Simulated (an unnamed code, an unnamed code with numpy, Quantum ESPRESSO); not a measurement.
# H: band edges in two programs, part 4 of 4

How far can the band-edge numbers of H be trusted? Compute them twice, with different programs.

Quantum ESPRESSO 7.5 and the unnamed code; DFT PBEsol, scalar-relativistic, plane waves, PseudoDojo stringent norm-conserving pseudopotentials (the session's first sound run).

So far, gap on the ground-state mesh (eV): step 2 (ground state, Quantum ESPRESSO) 8.81; step 9 (bands over the whole zone, the unnamed code, PBEsol) 8.80.

## (10) Effective masses, the unnamed code

Level of this step: DFT PBEsol, scalar-relativistic, plane waves, PAW (unnamed code).

The input, input.yaml:

```yaml
crystal:
  lattice:
    - [-1.702294959, 1.702294959, 2.18394351]
    - [1.702294959, -1.702294959, 2.18394351]
    - [1.702294959, 1.702294959, -2.18394351]
  atoms:
    - { symbol: H, position: [0.9130723341, 0.9130723341, 0.0] }
    - { symbol: H, position: [0.0869276659, 0.0869276659, 0.0] }
kpoints:
  mp_grid: { grid: [8, 8, 8] }
hamiltonian:
  xc: pbesol
scf:
  occupations: { method: gaussian, width: 0.01 }
  n_extra_bands: 8
output:
  eigenvalues: true
  eigenstates:
    kpoints:
      - [0.0, -0.5, 0.0]
      - [-0.002167429, -0.497832571, 0.002167429]
      - [0.002167429, -0.502167429, 0.002167429]
      - [0.002780683, -0.497219317, -0.002780683]
      - [0.0, -0.5, 0.003065208]
      - [-0.003065208, -0.496934792, 0.0]
      - [0.000433636, -0.496501156, -0.000433636]
      - [-0.003498844, -0.500433636, 0.003498844]
      [... 204 more points cut here ...]
checkpoint:
  read: start.run
  write: ck
  compress: false
  write_wavefunctions: false
  write_every: 100000
```

On the command line:

```console
$ dft run input.yaml --threads 4 --pin off --max-ram 9216MiB --backend cpu --events-out ev --progress --plain --runs-dir out
```

Numbers of over 12 decimals in the logs are rounded to 6 here.

The program printed:

```text
[...]
Crystal: 2 atoms, lattice volume = 25.315 Å³
Basis set: ecut = 420 eV, 519 PW (Γ)
Bands: 9, of which v1, the nominal top of the filled ones, is band 1 counted from 1 (0 counted from 0)
Symmetry: 16 space group operations
[...]
k-points: 59 of 512
[...]
SCF iter   2: F=-31.232346 eV  HF=-31.232346 eV  |F-HF|=4.92e-12  |Δ(HF+E_count)|=  3.17e-11  Δρ=1.60e-7  dr2=3.00e-12  ethr=1.00e-12  ⟨swp⟩=2.3  Hψ=1011  notcnv=0
SCF 1 converged in 2 iterations: F = -31.232346 eV  dr2 = 3.00e-12
[...]
NSCF: frozen V_eff on 212 k-points
SCF converged after 2 iterations
Free energy (F): -31.232346 eV
[...]
Internal energy: -31.232346 eV  (E = F + TS)
E sigma→0 (E₀):  -31.232346 eV
Fermi energy:    -3.549728 eV
[...]
--- Band table (eV; the first three rows and the last of 59) ---
[...]
```

It took 0.55 s on 4 threads of Arm Neoverse V2, shared host; peak memory 0.24 GiB.

Numbers from this step:

* gap: 8.797 eV
* least direct gap at the extrema: 9.497 eV

Principal masses from central differences at 0.008 and 0.03 1/Å; none where several bands meet, where no mass tensor could be fitted or where the gap at the point is too small for a parabola. Band extrema:

| band | point | k1 | k2 | k3 | valleys in the zone | degeneracy | E - E_VBM (eV) | direct gap there (eV) | m1 (m_e) | m2 (m_e) | m3 (m_e) | DOS mass of one valley (m_e) | conductivity mass (m_e) | non-parabolicity (1/eV) |
| --- | --- | --- | --- | --- | --- | --- | --- | --- | --- | --- | --- | --- | --- | --- |
| conduction | N | 0 | -0.5 | 0 | 4 | 1 | 8.797 | 9.497 | 0.488 | 1.07 | 1.39 | 0.899 | 0.81 | - |
| conduction | Γ-M 0.81 | 0.4065 | 0.4065 | -0.4065 | 2 | 1 | 9.467 | 9.674 | 1.78 | 2.71 | 2.71 | 2.36 | 2.31 | - |
| valence | M | -0.5 | -0.5 | -0.5 | 1 | 1 | 0 | 9.51 | 1.28 | 6.82 | 6.82 | 3.91 | 2.8 | - |
| valence | P | 0.25 | 0.25 | 0.25 | 2 | 1 | -0.3681 | 11.59 | 3.71 | 3.71 | 10.1 | 5.17 | 4.7 | - |

Cartesian directions of the cell. Directional masses, by row:

```
      band     point  branch from the edge  offset from the edge (eV)  m along 100 (m_e)  m along 010 (m_e)  m along 001 (m_e)  m along 110 (m_e)  m along 101 (m_e)  m along 011 (m_e)  m along 111 (m_e)
conduction         N                     1                          0              0.869               1.07              0.618               0.96              0.498              0.784              0.606
conduction  Γ-M 0.81                     1                          0               2.72               2.72               1.78                2.7               2.14               2.14               2.32
   valence         M                     1                          0               6.81               6.81               1.28               6.82               2.16               2.16                2.8
   valence         P                     1                          0               3.71               3.71               10.1               3.71               5.42               5.42                4.7
```

The refined gap is 8.797 eV, within a few meV of the value on the ground-state mesh.

## (11) Transport from the interpolated bands, the unnamed code

This step: DFT PBEsol, scalar-relativistic, plane waves, PAW (unnamed code with numpy post-processing).

This step gave:

* hole density-of-states mass at 300 K: 3.92 m_e, all valleys
* gap used: 8.797 eV

Mean of the diagonal. Seebeck coefficient against n-type doping:

| n-type doping (cm^-3) | 300 K (μV/K) | 600 K (μV/K) | 900 K (μV/K) |
| --- | --- | --- | --- |
| 1.0e17 | -798 | -889 | -942 |
| 1.0e18 | -600 | -691 | -744 |
| 3.0e18 | -505 | -596 | -649 |
| 1.0e19 | -402 | -492 | -546 |
| 3.0e19 | -310 | -398 | -451 |
| 1.0e20 | -212 | -297 | -349 |
| 3.0e20 | -133 | -208 | -257 |
| 1.0e21 | -67.5 | -122 | -164 |

Mean of the diagonal. Seebeck coefficient against p-type doping:

```
p-type doping (cm^-3)  300 K (μV/K)  600 K (μV/K)  900 K (μV/K)
               1.0e17           869           967          1034
               1.0e18           671           768           836
               3.0e18           576           674           741
               1.0e19           473           570           638
               3.0e19           379           476           543
               1.0e20           278           373           440
               3.0e20           191           282           348
               1.0e21           110           189           251
```

Settings: bands on 14×14×14 points, 1509 star functions (5 a point), sums on 81×81×90; no shift of the gap.

The thermal density-of-states mass of electrons, 2.3 mₑ, agrees with 2.3 mₑ from the curvature and the valley count.

## (12) Deformation potentials, the unnamed code

Numbers from this step:

```yaml
modulus_for_uniform_scaling_voigt: 0.5 GPa
conduction_volume_potential: 0.584 eV, from the electrostatic potential at the nuclei
valence_volume_potential: -1.387 eV, from the electrostatic potential at the nuclei
longitudinal_constants: 0.8, 0.8, 1.4 GPa, along x, y and z of the run's Cartesian frame, ions relaxed
effective_acoustic_potentials: 1.95, 1.93 eV, electrons and holes, as the scattering model takes them: the volume part, with a shear part where a uniaxial potential or b and d were obtained; below cubic symmetry the r.m.s. over the strain directions that were run, each counted once
bulk_modulus: 0.4 GPa
volume_deformation_potential_of_the_gap: 1.971 eV, dE_gap/dlnV
```

Central differences at +-0.005; hydro per unit volume strain; mean over a degenerate set; potential at the nuclei: smooth potential under a Gaussian of 0.2 Å, mean over atoms; neither reference gives absolute potentials. Deformation, by row:

```
strain        band     point  kx (Å⁻¹)  ky (Å⁻¹)  kz (Å⁻¹)  dE/d(strain), from the electrostatic potential at the nuclei (eV)  the same from the deepest semicore band (eV)  lowest branch less the mean (eV)  highest branch less the mean (eV)
 hydro  conduction         N     0.923         0    -0.719                                                              0.584                                             -                                 -                                  -
 hydro  conduction  Γ-M 0.81         0         0     -1.17                                                             -0.437                                             -                                 -                                  -
 hydro     valence         M         0         0    -1.438                                                             -1.387                                             -                                 -                                  -
    xx  conduction         N     0.923         0    -0.719                                                             -2.189                                             -                                 -                                  -
    xx  conduction         N         0    -0.923    -0.719                                                              2.775                                             -                                 -                                  -
    xx  conduction  Γ-M 0.81         0         0     -1.17                                                              1.654                                             -                                 -                                  -
    xx     valence         M         0         0    -1.438                                                             -0.727                                             -                                 -                                  -
    zz  conduction         N     0.923         0    -0.719                                                              1.165                                             -                                 -                                  -
    zz  conduction  Γ-M 0.81         0         0     -1.17                                                             -4.637                                             -                                 -                                  -
    zz     valence         M         0         0    -1.438                                                             -2.629                                             -                                 -                                  -
```

One per cent more volume, by uniform scaling, moves the gap of 8.80 eV by +20 meV.

## (13) Zone-centre phonons and dielectric response, the unnamed code

Phonons follow from the second derivative of the energy, found here by linear response.

This step: DFT PBEsol, scalar-relativistic, plane waves, PAW (unnamed code).

input.yaml, the sections that differ from step 10:

```yaml
scf:
  occupations: { method: fixed }
output:
  eigenvalues: true
phonons:
  method: dfpt
  dielectric: true
  rigid_motions: translations
# crystal, kpoints, hamiltonian: as in step 10
# checkpoint: removed
```

The program printed:

```text
[...]
Crystal: 2 atoms, lattice volume = 25.315 Å³
Basis set: ecut = 420 eV, 519 PW (Γ), exchange–correlation on 48×48×48 points (8 copies of the dense FFT grid, shifted against one another)
Bands: 5, of which v1, the nominal top of the filled ones, is band 1 counted from 1 (0 counted from 0)
Symmetry: 16 space group operations
k-points: 150 of 512 (irreducible under 2 space group operations, time reversal used)
[...]
optical modes at Γ + LO–TO along q̂ = [1.0000, 0.0000, 0.0000]:
      ω (cm⁻¹)  modes    IR ((D/Å)²/amu)
[...]
optical modes at Γ + LO–TO along q̂ = [0.0000, 1.0000, 0.0000]:
      ω (cm⁻¹)  modes    IR ((D/Å)²/amu)
        165.97      2             0.0000
       4222.09      1             0.0000
  optical modes at Γ + LO–TO along q̂ = [0.0000, 0.0000, 1.0000]:
      ω (cm⁻¹)  modes    IR ((D/Å)²/amu)
        165.97      2             0.0000
       4222.09      1             0.0000
[key lines of the parts left out:]
SCF converged after 6 iterations
Free energy (F): -31.232347 eV
Fermi energy:    -7.948272 eV
```

Elapsed: 1.6 s, on 4 threads; peak memory 0.29 GiB.

This step gave:

- VBM k: -0.5, -0.5, -0.5
- CBM k: 0, -0.5, -0.5
- Γ frequencies: 0, 0, 0, 166.0, 166.0, 4222 cm⁻¹ (negative: imaginary), no LO-TO term
- point group: 4/mmm

ε∞:

```
1.45 0.00 0.00
0.00 1.45 0.00
0.00 0.00 1.64
```

ε₀ (ions relaxed, fixed cell):

```
1.45 0.00 0.00
0.00 1.45 0.00
0.00 0.00 1.64
```

The Born charge (rows field, columns displacement) vanishes on all sites.

The ions add nothing to the dielectric constant, as no mode carries a dipole.

## (14) Results

| Property | Result |
| --- | --- |
| gap | 8.81 (Quantum ESPRESSO), 8.80 (unnamed code) eV |
| electron conductivity mass | 0.811 (Quantum ESPRESSO), 0.81 (unnamed code) mₑ |
| Seebeck, n-type 1e19 cm⁻³, 300 K | -402 (Quantum ESPRESSO), -402 (unnamed code) µV/K |
| Seebeck, p-type 1e19 cm⁻³, 300 K | 473 (Quantum ESPRESSO), 473 (unnamed code) µV/K |
| volume deformation potential of the gap | 1.97 (Quantum ESPRESSO), 1.97 (unnamed code) eV |
| bulk modulus | 0.6 (Quantum ESPRESSO), 0.4 (unnamed code) GPa |
| ε∞ | 1.51 (Quantum ESPRESSO), 1.52 (unnamed code) |
| static dielectric constant | 1.51 (Quantum ESPRESSO), 1.52 (unnamed code) |

In words: The gaps differ by 16 meV. Among the quantities of the table that exceed 0.2 in their units, and the masses, the largest relative difference is in the bulk modulus (33 %), and the median over these 8 is 0.1 %. The programs use different potentials, which explains part of the differences. Potentials of a single edge depend on each program's reference level, so only differences of edges are ranked here. The runs shown took, of CPU time, 8.8 s in the unnamed code, on shared hosts. The structure was relaxed in Quantum ESPRESSO beforehand. The strained runs behind the potentials are not shown. Semilocal functionals usually give gaps that are too small, and light masses that are too light along with them.

[Launcher and loader lines and one remark on files are left out of these logs.]

[Logs are printed without paths, hosts, clocks, repeated set-up lines and the standing remarks that a program may print on its own settings, such as how far it seeks lower states.]

[Hosts, paths, dates, database ids (printed as entryN), source tags and the programs' standing remarks are cut or masked in the printed files.]
